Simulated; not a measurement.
# V_O (site 1) in CaAl2SiO6 (C2), charge +2, part 2 of 2

One charge state (+2) of a vacancy in CaAl2SiO6 (C2), run in a cell of 80 host atoms with 1 O taken out.

Plane-wave PAW DFT, PBEsol; relaxation and single points of a defect supercell at fixed charge in a uniform background.

So far: The structure; Relaxing the atoms, PBEsol.

## (2) Relaxing the atoms, PBEsol (continued)

Level of this step: plane-wave PAW DFT, PBEsol; relaxation of all atoms of a defect supercell at fixed charge in a uniform background; PAW set soft_1.

The steps of the relaxation:

| step | energy less that of the first step (eV) | largest force component (eV/Å) |
| --- | --- | --- |
| 1 | 0.0000 | 3.4595 |
| 2 | -2.6941 | 2.4013 |
| 3 | -4.1823 | 0.9111 |
| 4 | -4.5170 | 0.3491 |
| 5 | -4.6476 | 0.4384 |
| 6 | -4.7935 | 0.4869 |
| 7 | -4.9422 | 0.5609 |
| 8 | -4.8732 | 1.7509 |
| 9 | -5.0674 | 0.2271 |
| 10 | -5.0854 | 0.0389 |
| 11 | -5.0866 | 0.0125 |

Relaxation step 8 was tried and not accepted.

The atoms that moved most (Å, from the sites as typed, ahead of the random displacement, the mean shift of all atoms taken out):

| atom | dx | dy | dz | length |
| --- | --- | --- | --- | --- |
| O61 | -0.189 | 0.235 | 1.044 | 1.087 |
| O55 | 0.012 | 0.518 | 0.034 | 0.519 |
| Al20 | -0.226 | 0.259 | 0.163 | 0.380 |
| O77 | -0.233 | -0.062 | -0.256 | 0.351 |
| O51 | -0.211 | 0.182 | 0.174 | 0.329 |
| Al10 | 0.212 | -0.175 | -0.167 | 0.322 |
| O39 | -0.263 | 0.068 | 0.094 | 0.287 |
| Si28 | -0.049 | 0.118 | 0.251 | 0.282 |

The largest force component ends at 0.0125 eV/Å, within the tolerance of 0.02 eV/Å. The energy fell by 5.09 eV, counted from the randomly displaced start.

Neighbours of the ideal centre at the end:

| atom | distance (Å) |
| --- | --- |
| O61 | 1.736 |
| Al10 | 1.948 |
| Al22 | 2.015 |
| Al20 | 2.363 |
| O57 | 2.404 |
| O46 | 2.453 |
| O77 | 2.534 |
| Ca1 | 2.538 |

## (3) Single point on the relaxed structure

The relaxed structure is kept and the sampling changed to a 2×2×2 shifted mesh. This run also reports how far each state near the gap is spread.

The sampling is now a 2×2×2 shifted mesh.

Input file qp2.point/input.yaml:

```yaml
crystal:
  checkpoint: "../qp2.relax.run"
  host: checkpoint
total_charge: 2
basis:
  ecutwfc: 420
  xc_grid: 2
hamiltonian:
  xc: pbesol
  pseudopotentials: { kind: paw, paw: { folder: soft_1 }, xc_functional: pbe }
kpoints:
  mp_grid: { grid: [2, 2, 2], shift: [0.5, 0.5, 0.5] }
scf:
  occupations: { method: fermi_dirac, width: 0.01 }
  max_iter: 80
output:
  forces: true
  eigenvalues: true
  charged_corrections:
    epsilon: [[3.17, 0.0, 0.05], [0.0, 3.19, 0.0], [0.05, 0.0, 3.27]]
    static_epsilon: [9.52, 8.94, 9.96]
    defect_position: [0.342257, 0.521111, 0.574225]
  eigenstates: { localisation: true }
  populations: true
  band_densities: [{ bands: [v1, v1] }, { bands: [c1, c1] }]
  write_density: true
  write_potential: true
  volumetric_format: npy
  elf: true
checkpoint:
  read: "../qp2.relax.run"
  write: "../qp2.point.run"
  compress: false
  write_wavefunctions: false
  write_every: 100000
```

Command:

```console
$ dft run input.yaml --threads 4 --pin off --max-ram 7536MiB --backend cpu --events-out ev --progress --plain --runs-dir out
```

Numbers of over 12 decimals in the logs are rounded to 6 here.

The log of the run:

```text
[...]
crystal.checkpoint: the structure is that of <dir>, a `relax` run, at its step 11: its result, under pbesol at a charge of 2 e; 79 atoms read, 0 with a starting moment; crystal.structure_sha256 for this input is
[...]
Crystal: 79 atoms, lattice volume = 842.379 Å³
Basis set: ecut = 420 eV, 16435 PW (Γ), exchange–correlation on 144×144×180 points (8 copies of the dense FFT grid, shifted against one another)
Bands: 299, of which v1, the nominal top of the filled ones, is band 220 counted from 1 (219 counted from 0)
Symmetry: 1 space group operations
[...]
k-points: 4 of 8 (time reversal used)
[...]
Stability of the state it starts from, as read at its close in the unpolarized treatment: not read negative (Ritz values of 1 − χ₀K, real part plus size of imaginary part, from 1.1 to 1.4, by its mixing steps under no symmetry)
[...]
iter 1 solved again at ethr=4.44e-7 eV; its pass at ethr=3.10e-3 eV (dr2=1.95e-3 eV) is discarded
[...]
SCF iter   6: F=-54212.418215 eV  HF=-54212.418215 eV  |F-HF|=3.57e-10  |Δ(HF+E_count)|=   4.18e-9  Δρ=8.88e-7  dr2=5.86e-9  ethr=2.27e-11  ⟨swp⟩=8.0  Hψ=6191  notcnv=0
SCF 1 converged in 6 iterations: F = -54212.418215 eV  dr2 = 5.86e-9
[...]
SCF converged after 6 iterations
Free energy (F): -54212.418215 eV
[...]
Internal energy: -54212.418215 eV  (E = F + TS)
E sigma→0 (E₀):  -54212.418215 eV
Fermi energy:    8.611205 eV
[...]
--- Forces (eV/Å), atoms counted from 1 ---
  atom   1  Ca     0.00274135    -0.00148812    -0.00547363
  atom   2  Ca    -0.00392051     0.00172271     0.00254123
  [... 7 atoms left out ...]
  atom  10  Al    -0.00519927     0.00268024     0.01072819
  [... 9 atoms left out ...]
  atom  20  Al     0.00610183    -0.00373915    -0.01213117
  [... 1 atom left out ...]
  atom  22  Al    -0.00287437     0.01141544    -0.00507748
  [... 23 atoms left out ...]
  atom  46  O     -0.00259799    -0.00068667     0.00278466
  [... 10 atoms left out ...]
  atom  57  O     -0.00115262    -0.00137347     0.00313000
  [... 3 atoms left out ...]
  atom  61  O     -0.01184217     0.00388712     0.00316422
  [... 7 atoms left out ...]
  atom  69  O      0.00616501    -0.01143595    -0.00867382
  [... 3 atoms left out ...]
  atom  73  O     -0.00323207    -0.00302738     0.00173156
  [... 3 atoms left out ...]
  atom  77  O      0.00214496     0.00374062    -0.00074151
  [... 2 atoms left out ...]
  max |Σ_I F_I| component: 1.78e-5 eV/Å
--- Charged-cell corrections in eV (Makov–Payne, q = +2.000 e, ε = [[3.170, 0.000, 0.050], [0.000, 3.190, 0.000], [0.050, 0.000, 3.270]] of the electrons, [9.520, 8.940, 9.960] with the ions) ---
[...]
F Makov-Payne    = n/a  (the rows are of the electrons' constant alone; dft place-levels tells what screens the charge)
[...]
--- Band table (eV) ---
[...]
[... further k-points left out ...]
--- Löwdin populations: 79 sites ---
  site symbol       q [e]
     0     Ca      8.1821
     1     Ca      8.1784
  [... 7 atoms left out ...]
     9     Al      1.7743
  [... 9 atoms left out ...]
    19     Al      1.7971
  [... 1 atom left out ...]
    21     Al      1.7632
  [... 23 atoms left out ...]
    45      O      6.8468
  [... 10 atoms left out ...]
    56      O      6.7670
  [... 3 atoms left out ...]
    60      O      6.7540
  [... 7 atoms left out ...]
    68      O      6.7772
  [... 3 atoms left out ...]
    72      O      6.8123
  [... 3 atoms left out ...]
    76      O      6.8202
  [... 2 atoms left out ...]
  spilling = 0.011500 (of n_electrons = 440.000000)
--- Band densities, each state counted as filled ---
  window                                       electrons  max residual (eV)  cut levels
  bands: [v1, v1]                               2.000000             2.1e-9           0
  bands: [c1, c1]                               2.000000             4.7e-4           0
```

Run time: 2.8 min. Hardware: 4 threads of Arm Neoverse N1, shared host; peak memory 4.5 GiB.

Under PBEsol at a 2×2×2 shifted mesh the largest force component on this structure is 0.02 eV/Å.

States next to the filling edge at the first k-point, on the run's own zero (eigenstates.tsv). The participation number counts the atoms that a state is spread over, of 79; bands count from 0.

| spin | band | energy (eV) | occupation | participation | largest share on | share |
| --- | --- | --- | --- | --- | --- | --- |
| both | 214 | 6.191 | 2.00 | 7.9 | O50 | 0.32 |
| both | 215 | 6.251 | 2.00 | 8.8 | O38 | 0.26 |
| both | 216 | 6.279 | 2.00 | 7.7 | O51 | 0.26 |
| both | 217 | 6.517 | 2.00 | 3.6 | O49 | 0.47 |
| both | 218 | 6.668 | 2.00 | 3.3 | O48 | 0.40 |
| both | 219 | 6.747 | 2.00 | 3.3 | O38 | 0.44 |
| both | 220 | 10.466 | 0.00 | 17.2 | Al10 | 0.13 |
| both | 221 | 11.857 | 0.00 | 52.7 | O61 | 0.06 |
| both | 222 | 12.415 | 0.00 | 30.7 | Ca4 | 0.08 |
| both | 223 | 12.795 | 0.00 | 23.2 | Ca1 | 0.16 |
| both | 224 | 12.884 | 0.00 | 27.8 | Ca7 | 0.10 |

Under PBEsol at the first k-point of a 2×2×2 shifted mesh, the highest filled state is spread over 3 of 79 atoms, and the lowest empty one, 3.72 eV above it, is spread over 17 of 79 atoms.

Löwdin populations of the atoms near the centre, and their excess over far atoms of the same element, which can also hold differences between inequivalent host sites (the log counts sites from 0):

| atom | distance from the centre (Å) | electrons | excess |
| --- | --- | --- | --- |
| O61 | 1.74 | 6.754 | -0.088 |
| Al10 | 1.95 | 1.774 | -0.018 |
| Al22 | 2.01 | 1.763 | -0.029 |
| Al20 | 2.36 | 1.797 | 0.005 |
| O57 | 2.40 | 6.767 | -0.075 |
| O46 | 2.45 | 6.847 | 0.004 |
| O77 | 2.53 | 6.820 | -0.022 |
| Ca1 | 2.54 | 8.182 | 0.004 |

Smooth density of the highest filled band in the ab plane at fractional z = 0.574, through the centre, with atoms of Al and Si and O within 0.45 Å of it.

Ten steps, logarithmic in the rise over the least value, from '0' (0.00 × 1e-2 Å⁻³) to '9' (1.04 × 1e-2 Å⁻³), each cell a mean:
```
0000000000000000000001453100
0000121000000000000000111000
1001244200000000001100000011
2012355310011000013320001233
3113443210034200025873101244
3113441000035300136996201244
2101231000014310124664100133
1000111000012210011222100111
0000000000000000000000011110
0000000000000000000000123320
0000000000000001110001234431
0000000000000012221001234442
0000000000000011221000123331
0011221000000000110000011111
0023554000000000000100001221
1025797210000000001121002465
4125798331001100000221002577
6313564431000000000111001268
5200111221000011100010000146
1000000100000244210000000112
0111000000001355310000000000
2222100000000244310000122101
2332100000000012100000145201
2221000000000000000001465300
```
Columns run along a (10.1 Å), rows up along b (9.6 Å). Atoms in or near the plane, at fractional coordinates: Al at (0.80, 0.16), Al at (0.04, 0.96), Al at (0.58, 0.45), Si at (0.99, 0.59), O at (0.84, 0.01), O at (0.24, 0.33), O at (0.72, 0.80), O at (0.44, 0.74), O at (0.96, 0.28).

Smooth density of the lowest empty band in the ab plane at fractional z = 0.574, through the centre, with atoms of Al and Si and O within 0.45 Å of it.

Ten steps, logarithmic in the rise over the least value, from '0' (0.00 Å⁻³) to '9' (0.19 Å⁻³), each cell a mean:
```
0000000000000110000000011000
0001110000011211100000000000
0011110000122332100000000000
0000000000023443200100000010
0000122000015543202421000000
0000011010378633202431000000
0010001343389720000110000000
0121014677646520000000000000
1231013789864200000001100000
1231342689986531000011110000
2331463578988753000011110000
2321242578988864100011110000
1221002578888874100011110000
0110002577777763000000000000
0000001356655442000000000000
0000034223311110000000000000
1000035300002200000000000012
1001002200001000000000000012
0011110000000011100000000000
0001110000000112110000000000
0000100000000001100000000000
0000000000000000000000000000
0000000000000000000000010000
0000000000000000000000022000
```
Columns run along a (10.1 Å), rows up along b (9.6 Å). Atoms in or near the plane, at fractional coordinates: Al at (0.80, 0.16), Al at (0.04, 0.96), Al at (0.58, 0.45), Si at (0.99, 0.59), O at (0.84, 0.01), O at (0.24, 0.33), O at (0.72, 0.80), O at (0.44, 0.74), O at (0.96, 0.28).

ELF in the ab plane at fractional z = 0.574, through the centre, with atoms of Al and Si and O within 0.45 Å of it. It is the smooth field of the valence electrons, not physical close to the nuclei.

Ten even steps from '0' (0.01) to '9' (0.83), each cell a mean:
```
0011000012321000000016999982
0002332100000000001112677630
1026777410012100035763121112
6237999721478631269998300257
6226999723899973389779610478
6213798514995795279889710367
4311244103996897258999610245
2211121002899974224565200122
3224566411466521000111000122
3236899731111000000000012222
2236999741000011211000023322
1114798630000123442100012321
0001244210000011343100000110
0000112110011100011110000010
3102577630134530013443002566
8314899951257862147876215999
9624898971168862158998427976
9834899971146652037999416976
9732578740024431014786104999
4311123200012333101331000466
0000000012222455300012453211
0000000146632465210016999620
1110000258752243110028988851
1221000136652111100028956982
```
Columns run along a (10.1 Å), rows up along b (9.6 Å). Atoms in or near the plane, at fractional coordinates: Al at (0.80, 0.16), Al at (0.04, 0.96), Al at (0.58, 0.45), Si at (0.99, 0.59), O at (0.84, 0.01), O at (0.24, 0.33), O at (0.72, 0.80), O at (0.44, 0.74), O at (0.96, 0.28).

## (4) Outcome

```json
{"charge": "+2", "total moment": "none, the run has no spin polarisation", "energy gained in the first finished relaxation of this state as set up": "5.09 eV, from the randomly displaced start", "largest displacement from the ideal sites": "1.09 Å", "atoms nearest to the centre": "O 1.74, Al 1.95, Al 2.01, Al 2.36, O 2.40, O 2.45 Å", "highest filled state at the first k-point": "spread over 3 of 79 atoms", "lowest empty state at the first k-point": "3.72 eV above it, spread over 17 of 79 atoms"}
```

In words: At charge +2 the cell relaxes by 5.09 eV from its start (a figure that depends in part on that start) in its first finished relaxation; after the last one (PBEsol) atoms stand up to 1.09 Å from the ideal sites; at the first k-point the highest filled state is spread over 3 of 79 atoms and the lowest empty one lies 3.72 eV above it. The energy fell by 5.087 eV from the randomly displaced start; against the sites as typed, O61 ends farthest off, by 1.09 Å, once the mean shift is taken out. Keep in mind: PBEsol makes the gap too small and tends to spread out bound carriers.

[Logs are printed without paths, hosts, clocks, repeated set-up lines and the standing remarks that a program may print on its own settings, such as how far it seeks lower states.]

[Hosts, paths, dates, database ids (printed as entryN), source tags and the programs' standing remarks are cut or masked in the printed files.]

[A defect's name tells the site on which it was built; relaxed atoms can leave that site.]

[For some hosts the program warned that the k-mesh of the response run may be too coarse for force constants and the static dielectric constant; such warnings are not shown here.]
